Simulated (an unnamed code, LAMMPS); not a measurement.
**Glassy 57SiO2-36ZnO-7P2O5 (mol %) (128 atoms) in motion**

How do the atoms of glassy 57SiO2-36ZnO-7P2O5 (mol %) (128 atoms) move, and what local order do they keep?

Method: Kohn-Sham DFT, LDA, PAW (set soft_2), plane waves, in the unnamed code.

## Step 1: Starting point

The cell holds 128 atoms: 25 Si, 16 Zn, 6 P and 81 O. Its edges and angles: a = 12.158 Å, b = 12.158 Å, c = 12.158 Å, α = 90.0°, β = 90.0°, γ = 90.0°. 128 atoms (25 Si, 16 Zn, 6 P, 81 O) placed at random at 2.93 g/cm³, melted at 4000 K for 10 ps at fixed volume with the Morse and Coulomb pair potential with partial charges (Pedone, Malavasi, Menziani, Cormack and Segre, J. Phys. Chem. B 110, 11780 (2006)). Quenched from 4000 K to 300 K at 25 K/ps and fixed volume, held 10 ps at zero pressure.

What the set-up can't give: The quench rate of 25 K/ps far exceeds what a furnace or splat quench reaches, so expect more defects and frozen-in strain than in a real sample. The network of bonds at the start is that of the classical potential that made the cell. Only the Γ point is sampled, in a cell whose shortest periodic width is 12 Å.

## Step 2: The classical run that made the cell

A classical potential makes the cell.

This step: classical MD, Morse and Coulomb pair potential with partial charges (Pedone, Malavasi, Menziani, Cormack and Segre, J. Phys. Chem. B 110, 11780 (2006)) (LAMMPS 22 Jul 2025 - Update 4).

File in.lmp:

```
# melt-quench of Si25Zn16P6O81
units metal
atom_style charge
boundary p p p
region box block 0 12.2356 0 12.2356 0 12.2356
create_box 4 box
mass 1 28.0850   # Si
mass 2 65.3800   # Zn
mass 3 30.9738   # P
mass 4 15.9990   # O
create_atoms 1 random 25 755354 NULL overlap 1.5 maxtry 2000
create_atoms 2 random 16 755361 NULL overlap 1.5 maxtry 2000
create_atoms 3 random 6 755368 NULL overlap 1.5 maxtry 2000
create_atoms 4 random 81 755375 NULL overlap 1.5 maxtry 2000
pair_style hybrid/overlay pedone 5.5 coul/long 8.0
pair_coeff * * coul/long
pair_coeff 1 4 pedone 0.340554 2.006700 2.100000 1   # Si-O
pair_coeff 2 4 pedone 0.001221 3.150679 2.851850 1   # Zn-O
pair_coeff 3 4 pedone 0.831326 2.585833 1.800790 1   # P-O
pair_coeff 4 4 pedone 0.042395 1.379316 3.618701 22   # O-O
set type 1 charge 2.4
set type 2 charge 1.2
set type 3 charge 3
set type 4 charge -1.2
kspace_style pppm 1.0e-4
neigh_modify delay 0 every 1 check yes
thermo_style custom step time temp pe press density
thermo_modify norm yes
timestep 0.002
thermo 100
min_style cg
minimize 1e-4 1e-4 200 2000
reset_timestep 0
velocity all create 4000 755355 mom yes dist gaussian
# [... 11 lines left out ...]
fix md all nvt temp 4000 300 0.2
run 74000 post no
unfix md
thermo 1666
fix md all npt temp 300 300 0.2 iso 0 0 2
run 5000 post no
unfix md
write_dump all custom glass.dump id type xs ys zs modify sort id
```

On the command line:

```sh
$ lmp -in in.lmp -log none -nocite
```

The program printed:

```text
LAMMPS (22 Jul 2025 - Update 4)
Created orthogonal box = (0 0 0) to (12.2356 12.2356 12.2356)
Created 25 atoms
Created 16 atoms
Created 6 atoms
Created 81 atoms
PPPM initialization ...
  G vector (1/distance) = 0.3921083
  grid = 15 15 15
  estimated relative force accuracy = 3.7090986e-05
   Step          Time           Temp          PotEng         Press         Density
         0   0              0             -3.7871387      542496.03      2.9280016
        89   0.178          0             -15.963022     -22314.742      2.9280016
Loop on 1 MPI rank(s) for 89 steps with 128 atoms
Minimization stats:
  Stopping criterion = energy tolerance
[... 17 lines left out ...]
[... 1 line left out ...]
Loop on 1 MPI rank(s) for 5000 steps with 128 atoms
   Step          Time           Temp          PotEng         Press         Density
[... 12 lines left out ...]
Loop on 1 MPI rank(s) for 74000 steps with 128 atoms
   Step          Time           Temp          PotEng         Press         Density
[... 1 line left out ...]
     81634   163.268        302.54288     -16.161574     -7534.7549      2.9703552
     83300   166.6          323.89319     -16.160195      0.50656463     2.9860278
     84966   169.932        261.79383     -16.159296     -5140.1796      2.9706557
     85000   170            315.97162     -16.164537      719.09222      2.9842061
Loop on 1 MPI rank(s) for 5000 steps with 128 atoms
```

## Step 3: Dynamics started at 400 K

Without a thermostat the total energy must stay constant, which tests forces and time step. The time step is 1.0 fs.

File input.yaml:

```yaml
crystal:
  lattice:
    - [12.1583, 0.0, 0.0]
    - [0.0, 12.1583, 0.0]
    - [0.0, 0.0, 12.1583]
  atoms:
    - { symbol: Si, position: [0.05321, 0.30556, 0.57047] }
    - { symbol: Si, position: [0.8131, 0.34019, 0.6571] }
    - { symbol: Si, position: [0.32725, 0.38502, 0.82801] }
    - { symbol: Si, position: [0.55172, 0.60796, 0.45252] }
    - { symbol: Si, position: [0.8147, 0.18978, 0.27447] }
    - { symbol: Si, position: [0.98756, 0.07517, 0.67566] }
    - { symbol: Si, position: [0.1777, 0.50652, 0.25222] }
    - { symbol: Si, position: [0.53021, 0.98367, 0.20962] }
    - { symbol: Si, position: [0.65577, 0.92721, 0.78278] }
    - { symbol: Si, position: [0.47763, 0.74134, 0.84975] }
    - { symbol: Si, position: [0.9594, 0.76321, 0.50462] }
    - { symbol: Si, position: [0.90254, 0.21665, 0.85572] }
    - { symbol: Si, position: [0.45227, 0.38387, 0.38247] }
    - { symbol: Si, position: [0.2783, 0.86454, 0.94619] }
    - { symbol: Si, position: [0.09755, 0.36425, 0.94277] }
    - { symbol: Si, position: [0.04934, 0.29693, 0.31052] }
    - { symbol: Si, position: [0.40913, 0.5797, 0.66066] }
    - { symbol: Si, position: [0.75196, 0.26987, 0.04373] }
    - { symbol: Si, position: [0.05401, 0.79692, 0.91392] }
    - { symbol: Si, position: [0.54729, 0.63458, 0.08143] }
    - { symbol: Si, position: [0.38753, 0.14867, 0.74359] }
    - { symbol: Si, position: [0.44337, 0.766, 0.29399] }
    - { symbol: Si, position: [0.35312, 0.04239, 0.49306] }
    - { symbol: Si, position: [0.85641, 0.77997, 0.74572] }
    - { symbol: Si, position: [0.65471, 0.24536, 0.47352] }
    - { symbol: Zn, position: [0.09922, 0.92753, 0.49979] }
    - { symbol: Zn, position: [0.79726, 0.53877, 0.1249] }
    - { symbol: Zn, position: [0.57564, 0.41917, 0.95486] }
    - { symbol: Zn, position: [0.76656, 0.93053, 0.28631] }
    - { symbol: Zn, position: [0.84445, 0.00483, 0.46275] }
    - { symbol: Zn, position: [0.74443, 0.79878, 0.13969] }
    - { symbol: Zn, position: [0.23283, 0.70563, 0.45343] }
    [... 90 atom lines left out ...]
    - { symbol: O, position: [0.1445, 0.27459, 0.02626] }
    - { symbol: O, position: [0.9362, 0.62352, 0.09861] }
    - { symbol: O, position: [0.30914, 0.62517, 0.57678] }
    - { symbol: O, position: [0.3398, 0.09325, 0.37467] }
    - { symbol: O, position: [0.36109, 0.14558, 0.58606] }
    - { symbol: O, position: [0.27835, 0.46591, 0.18859] }
kpoints:
  mp_grid: { grid: [1, 1, 1] }
hamiltonian:
  xc: lda
scf:
  occupations: { method: fixed }
output:
  forces: true
md:
  timestep: 1.0
  n_steps: 95
  ensemble: nve
  temperature: 400
  initial_velocities: maxwell_boltzmann
  seed: 5353
```

On the command line:

```sh
$ dft run input.yaml --threads 4 --pin off --max-ram 8192MiB --backend cpu --events-out ev --progress --plain --runs-dir out
```

The program printed:

```text
Warning: md: disabling space-group detection — thermal motion breaks the input geometry's symmetry, so no spatial operation reduces the k-mesh or symmetrises the density; time reversal is kept, so that k and −k are solved as one point where they differ and the mesh holds both, and exact exchange and, on two spinor components, a DFT+U term hold to it where the run has them: [...]
Engine: dft, aarch64-unknown-linux-gnu
Pseudopotentials: kind: paw
Pseudopotential: Si, paw, valence charge 4, recommended cutoff 420 eV (normal), Si.paw
Pseudopotential: Zn, paw, valence charge 12, recommended cutoff 420 eV (normal), Zn.paw
Pseudopotential: P, paw, valence charge 5, recommended cutoff 420 eV (normal), P.paw
Pseudopotential: O, paw, valence charge 6, recommended cutoff 420 eV (normal), O.paw
[... 3 lines on functional and potentials left out ...]
Crystal: 128 atoms, lattice volume = 1797.292 Å³
Basis set: ecut = 420 eV, 35033 PW (Γ)
Bands: 532, of which v1, the nominal top of the filled ones, is band 404 counted from 1 (403 counted from 0)
Symmetry: 1 space group operations
k-points: 1
[... 13 lines on functional and potentials left out ...]
Initial density: superposition of atomic densities (neutral atoms: chi_scale 0, normalization atom), corrected by the library's trained network
Initial wavefunctions: pseudopotential atomic-orbital guess
Functional: x = slater, c = lda
SCF iter   1: F=—  HF=-116570.235344 eV  |F-HF|=—  |Δ(HF+E_count)|=         —  Δρ=1.43e-2  dr2=3.49e0  ethr=1.77e-3  ⟨swp⟩=5.0  Hψ=1845  notcnv=0  defer=126
preconditioner: auto → Resta (q_TF=auto, 2.388 Å⁻¹)  ε∞=3.8  [insulator: Δε(μ)=1.495 eV  Ē_g=14.997 eV  n_scr=436 (ndim 8)  ℏωp=24.9 eV  f_vac=0.201  ε∞_Penn≈3.8]
SCF iter   2: F=—  HF=-116569.283781 eV  |F-HF|=—  |Δ(HF+E_count)|=   9.52e-1  Δρ=4.11e-3  dr2=2.03e-1  ethr=4.32e-4  ⟨swp⟩=3.0  Hψ=881  notcnv=0  defer=126
SCF iter   3: F=—  HF=-116569.231063 eV  |F-HF|=—  |Δ(HF+E_count)|=   5.27e-2  Δρ=1.83e-3  dr2=8.21e-2  ethr=2.51e-5  ⟨swp⟩=3.0  Hψ=803  notcnv=0  defer=125
automatic band count: iteration 3 solves 531 bands in place of 532: the levels show a gap, and the empty bands left out lie too high to hold charge; the band table lists the bands solved (type scf.n_extra_bands for more)
SCF iter   4: F=—  HF=-116569.208769 eV  |F-HF|=—  |Δ(HF+E_count)|=   2.23e-2  Δρ=9.48e-4  dr2=1.74e-2  ethr=1.02e-5  ⟨swp⟩=3.0  Hψ=752  notcnv=0  defer=125
SCF iter   5: F=—  HF=-116569.204807 eV  |F-HF|=—  |Δ(HF+E_count)|=   3.96e-3  Δρ=2.78e-4  dr2=2.47e-3  ethr=2.15e-6  ⟨swp⟩=3.0  Hψ=891  notcnv=0  defer=125
SCF iter   6: F=—  HF=-116569.204884 eV  |F-HF|=—  |Δ(HF+E_count)|=   7.73e-5  Δρ=2.48e-4  dr2=8.86e-4  ethr=3.06e-7  ⟨swp⟩=3.0  Hψ=830  notcnv=0  defer=125
SCF iter   7: F=—  HF=-116569.204688 eV  |F-HF|=—  |Δ(HF+E_count)|=   1.96e-4  Δρ=5.49e-5  dr2=5.21e-5  ethr=1.10e-7  ⟨swp⟩=3.0  Hψ=848  notcnv=0  defer=125
SCF iter   8: F=—  HF=-116569.208828 eV  |F-HF|=—  |Δ(HF+E_count)|=   4.14e-3  Δρ=3.08e-5  dr2=1.61e-5  ethr=6.45e-9  ⟨swp⟩=3.0  Hψ=838  notcnv=0  defer=125
SCF iter   9: F=—  HF=-116569.208832 eV  |F-HF|=—  |Δ(HF+E_count)|=   4.14e-6  Δρ=1.36e-5  dr2=3.10e-6  ethr=1.99e-9  ⟨swp⟩=3.0  Hψ=790  notcnv=0  defer=125
SCF iter  10: F=—  HF=-116569.208834 eV  |F-HF|=—  |Δ(HF+E_count)|=   1.76e-6  Δρ=4.52e-6  dr2=5.05e-7  ethr=3.83e-10  ⟨swp⟩=3.0  Hψ=760  notcnv=0  defer=125
SCF iter  11: F=—  HF=-116569.208835 eV  |F-HF|=—  |Δ(HF+E_count)|=   5.80e-7  Δρ=4.26e-6  dr2=2.77e-7  ethr=1.24e-11  ⟨swp⟩=6.0  Hψ=1902  notcnv=0
SCF iter  12: F=-116569.208835 eV  HF=-116569.208835 eV  |F-HF|=3.17e-8  |Δ(HF+E_count)|=   1.39e-8  Δρ=1.20e-6  dr2=2.97e-8  ethr=1.24e-11  ⟨swp⟩=3.0  Hψ=1771  notcnv=0
SCF 1 converged in 12 iterations: F = -116569.208835 eV  dr2 = 2.97e-8
  greatest PAW one-centre occupation: 0.993 electrons in one spin orbital (limit 2), on the Zn atom at site 28 (counted from 0), in its partial waves of l = 2
md step     0: t =     0.00 fs  T =   400.0 K  F+E_penalty+E_count = -116569.20883488 eV  E_kin = 6.566408 eV  conserved = -116562.64242694 eV  (12 SCF iters)
[... from here on, the SCF cycles and remarks between the steps are left out ...]
md step     1: t =     1.00 fs  T =   406.4 K  F+E_penalty+E_count = -116569.31471392 eV  E_kin = 6.671630 eV  conserved = -116562.64308413 eV  (9 SCF iters)
md step     2: t =     2.00 fs  T =   421.8 K  F+E_penalty+E_count = -116569.56999641 eV  E_kin = 6.924970 eV  conserved = -116562.64502646 eV  (9 SCF iters)
md step     3: t =     3.00 fs  T =   444.4 K  F+E_penalty+E_count = -116569.94313947 eV  E_kin = 7.295135 eV  conserved = -116562.64800398 eV  (9 SCF iters)
md step     4: t =     4.00 fs  T =   471.2 K  F+E_penalty+E_count = -116570.38602542 eV  E_kin = 7.734527 eV  conserved = -116562.65149886 eV  (9 SCF iters)
md step     5: t =     5.00 fs  T =   498.7 K  F+E_penalty+E_count = -116570.84206205 eV  E_kin = 8.187215 eV  conserved = -116562.65484755 eV  (4 SCF iters)
md step     6: t =     6.00 fs  T =   523.8 K  F+E_penalty+E_count = -116571.25650972 eV  E_kin = 8.599071 eV  conserved = -116562.65743867 eV  (4 SCF iters)
md step     7: t =     7.00 fs  T =   543.8 K  F+E_penalty+E_count = -116571.58592124 eV  E_kin = 8.927013 eV  conserved = -116562.65890822 eV  (4 SCF iters)
md step     8: t =     8.00 fs  T =   557.1 K  F+E_penalty+E_count = -116571.80390720 eV  E_kin = 9.144692 eV  conserved = -116562.65921511 eV  (4 SCF iters)
md step     9: t =     9.00 fs  T =   563.1 K  F+E_penalty+E_count = -116571.90221044 eV  E_kin = 9.243656 eV  conserved = -116562.65855435 eV  (4 SCF iters)
md step    10: t =    10.00 fs  T =   562.3 K  F+E_penalty+E_count = -116571.88792780 eV  E_kin = 9.230682 eV  conserved = -116562.65724581 eV  (9 SCF iters)
md step    11: t =    11.00 fs  T =   555.7 K  F+E_penalty+E_count = -116571.77875051 eV  E_kin = 9.123135 eV  conserved = -116562.65561579 eV  (4 SCF iters)
md step    12: t =    12.00 fs  T =   544.8 K  F+E_penalty+E_count = -116571.59803399 eV  E_kin = 8.944120 eV  conserved = -116562.65391380 eV  (4 SCF iters)
md step    13: t =    13.00 fs  T =   531.1 K  F+E_penalty+E_count = -116571.37079452 eV  E_kin = 8.718488 eV  conserved = -116562.65230604 eV  (4 SCF iters)
md step    14: t =    14.00 fs  T =   516.0 K  F+E_penalty+E_count = -116571.12094921 eV  E_kin = 8.470058 eV  conserved = -116562.65089095 eV  (4 SCF iters)
md step    15: t =    15.00 fs  T =   500.7 K  F+E_penalty+E_count = -116570.86960132 eV  E_kin = 8.219877 eV  conserved = -116562.64972416 eV  (4 SCF iters)
md step    16: t =    16.00 fs  T =   486.4 K  F+E_penalty+E_count = -116570.63404945 eV  E_kin = 7.985216 eV  conserved = -116562.64883342 eV  (3 SCF iters)
md step    17: t =    17.00 fs  T =   473.9 K  F+E_penalty+E_count = -116570.42732138 eV  E_kin = 7.779109 eV  conserved = -116562.64821224 eV  (4 SCF iters)
md step    18: t =    18.00 fs  T =   463.6 K  F+E_penalty+E_count = -116570.25818937 eV  E_kin = 7.610359 eV  conserved = -116562.64783081 eV  (4 SCF iters)
md step    19: t =    19.00 fs  T =   455.9 K  F+E_penalty+E_count = -116570.13160421 eV  E_kin = 7.483953 eV  conserved = -116562.64765076 eV  (5 SCF iters)
md step    20: t =    20.00 fs  T =   450.9 K  F+E_penalty+E_count = -116570.04931528 eV  E_kin = 7.401670 eV  conserved = -116562.64764496 eV  (9 SCF iters)
md step    21: t =    21.00 fs  T =   448.5 K  F+E_penalty+E_count = -116570.01029305 eV  E_kin = 7.362468 eV  conserved = -116562.64782547 eV  (4 SCF iters)
md step    22: t =    22.00 fs  T =   448.5 K  F+E_penalty+E_count = -116570.01066220 eV  E_kin = 7.362429 eV  conserved = -116562.64823316 eV  (4 SCF iters)
md step    23: t =    23.00 fs  T =   450.4 K  F+E_penalty+E_count = -116570.04318499 eV  E_kin = 7.394272 eV  conserved = -116562.64891304 eV  (4 SCF iters)
[...]
md step    88: t =    88.00 fs  T =   547.3 K  F+E_penalty+E_count = -116571.63738399 eV  E_kin = 8.984659 eV  conserved = -116562.65272530 eV  (4 SCF iters)
md step    89: t =    89.00 fs  T =   547.6 K  F+E_penalty+E_count = -116571.64197958 eV  E_kin = 8.989735 eV  conserved = -116562.65224461 eV  (4 SCF iters)
md step    90: t =    90.00 fs  T =   547.1 K  F+E_penalty+E_count = -116571.63224461 eV  E_kin = 8.980591 eV  conserved = -116562.65165324 eV  (9 SCF iters)
md step    91: t =    91.00 fs  T =   546.2 K  F+E_penalty+E_count = -116571.61800023 eV  E_kin = 8.966860 eV  conserved = -116562.65114001 eV  (4 SCF iters)
md step    92: t =    92.00 fs  T =   545.6 K  F+E_penalty+E_count = -116571.60797201 eV  E_kin = 8.957129 eV  conserved = -116562.65084329 eV  (4 SCF iters)
md step    93: t =    93.00 fs  T =   545.6 K  F+E_penalty+E_count = -116571.60758759 eV  E_kin = 8.956775 eV  conserved = -116562.65081242 eV  (4 SCF iters)
md step    94: t =    94.00 fs  T =   546.2 K  F+E_penalty+E_count = -116571.61810047 eV  E_kin = 8.967075 eV  conserved = -116562.65102547 eV  (4 SCF iters)
md step    95: t =    95.00 fs  T =   547.3 K  F+E_penalty+E_count = -116571.63673785 eV  E_kin = 8.985279 eV  conserved = -116562.65145914 eV  (9 SCF iters)
SCF converged after 9 iterations
Free energy (F): -116571.636738 eV
Harris-Foulkes:  -116571.636738 eV  (|F-HF|=1.29e-8)
Internal energy: -116571.636738 eV  (E = F + TS)
E sigma→0 (E₀):  -116571.636738 eV
Fermi energy:    2.813206 eV
--- Per-component energies (eV) ---
  E_band       = -3384.472720
  E_kinetic    = 17974.301898
  E_local      = -83891.206917  (includes V_loc(G=0)·N_el)
  E_nonlocal   = 14828.520554
  E_hartree    = 33659.556998
  E_xc         = -9772.270951
  E_vxc        = -9949.672758  (∫ρ·V_xc dr)
  E_paw        = -55549.153962  (= ΣΔE_a)
  E_vpaw       = -9665.742553  (= ΣTr[D̂ρ^β])
  E_aug_tail   = 0.202982  (compensation charges beyond the density's cutoff)
  E_ewald      = -33857.164617
  E_core_change = 35.577279  (= ΣΔE_core)
  E_smearing   = -0.000000  (= −TS)
  E_closure    = 0.000000  (closes the sum)
  Σ components = -116571.636738   (vs F -116571.636738, Δ=0.00e0)
--- Forces (eV/Å), atoms counted from 1 ---
  atom   1  Si     1.06459776    -0.20055234    -0.21247838
  atom   2  Si    -1.47637862    -1.66806138    -0.40651194
  atom   3  Si     0.29284403     0.00867907    -1.36098720
  atom   4  Si    -0.83722564     1.16455505    -1.59733699
  atom   5  Si     0.08741224     2.01499154    -0.02370769
  atom   6  Si     0.40650134    -4.30358068    -0.96300444
  atom   7  Si    -2.52290137     0.79618387     1.50387641
  atom   8  Si    -0.63237058     2.41332417    -0.75352272
  atom   9  Si     0.19307460    -5.57957250    -4.41980420
  atom  10  Si     2.01847738     0.64820031    -0.64966807
  atom  11  Si     2.60335706     0.00847043     2.95596667
  atom  12  Si     1.16445509    -0.30772974     0.97753822
  atom  13  Si     0.12053276     0.03540230     0.68516953
  atom  14  Si    -0.27938192     0.22897529     0.17685405
[...]
atom 127  O     -0.00540608    -1.63170480    -2.40772917
  atom 128  O      1.55504648    -0.94770937    -1.39024421
  max |Σ_I F_I| component: 1.13e-4 eV/Å
--- MD trajectory: 95 steps, t = 0.0 → 95.0 fs ---
  final state: T = 547.3 K   F+E_penalty+E_count = -116571.63673785 eV   E_kin = 8.985279 eV
  conserved energy: peak-to-peak 1.760e-2 eV (1.375e-4 eV/atom) over 95.0 fs
```

The job ended after 25 min (4 threads of Arm Neoverse V2, shared host; peak memory 2.6 GiB; 1.6 h of CPU time).

In the SCF lines HF is the Harris–Foulkes energy and dr2 the Hartree energy of the density residual, in eV; the loop may stop once dr2 is under the threshold and the program's other checks hold. Hψ counts applications of the Hamiltonian.

The program notes that it switched symmetry off.

Rows from the run:

```csv
time (fs),T (K),potential (meV/atom),conserved (meV/atom)
0.0,400,0.0,0.00
6.0,524,-16.0,-0.12
13.0,531,-16.9,-0.08
19.0,456,-7.2,-0.04
25.0,457,-7.4,-0.07
32.0,437,-4.8,-0.04
38.0,520,-15.4,-0.07
44.0,601,-25.8,-0.12
51.0,523,-15.8,-0.04
57.0,536,-17.5,-0.09
63.0,509,-14.0,-0.05
70.0,541,-18.1,-0.09
76.0,538,-17.7,-0.08
82.0,523,-15.8,-0.05
89.0,548,-19.0,-0.08
95.0,547,-19.0,-0.07
```

Mean square displacement from the first frame to the last: Si 0.057 Å², Zn 0.12 Å², P 0.097 Å², O 0.12 Å².

The mean square displacement by time lag:

```csv
time lag (fs),O (Å²),P (Å²),Si (Å²),Zn (Å²)
1.0,7.7e-5,4.5e-5,4.6e-5,2.2e-5
4.0,0.00122,7.1e-4,7.3e-4,3.5e-4
6.0,0.00268,0.00157,0.00161,7.8e-4
10.0,0.00690,0.00407,0.00416,0.00216
14.0,0.0122,0.00720,0.00730,0.00419
18.0,0.0177,0.0105,0.0105,0.00685
20.0,0.0205,0.0121,0.0119,0.00839
24.0,0.0258,0.0150,0.0145,0.0119
28.0,0.0311,0.0177,0.0165,0.0159
30.0,0.0339,0.0190,0.0174,0.0181
34.0,0.0395,0.0214,0.0191,0.0228
38.0,0.0455,0.0238,0.0208,0.0279
42.0,0.0517,0.0264,0.0226,0.0334
44.0,0.0547,0.0277,0.0235,0.0362
48.0,0.0605,0.0308,0.0256,0.0420
```

Over the second half of 95 fs the temperature averages 533 K with swings of 12 K r.m.s. The conserved energy stays within 0.14 meV/atom, peak to peak. From first frame to last O has the largest mean square displacement, 0.12 Å² at the end; the farthest move is 0.74 Å. The mean temperature of 533 K lies well off the 400 K of the input: without a thermostat, the energy that the start releases heats the cell. The count of bonds goes from 189 in the first frame to 186 in the last, by one set of cutoffs: 3 pairs passed out of them and 0 came within. The run spans 0.10 ps, too short for its means to be equilibrium values.

(Part 1 of 2 ends here.)

[Logs are printed without paths, hosts, clocks, repeated set-up lines and the standing remarks that a program may print on its own settings, such as how far it seeks lower states.]

[Hosts, paths, dates, database ids (printed as entryN), source tags and the programs' standing remarks are cut or masked in the printed files.]
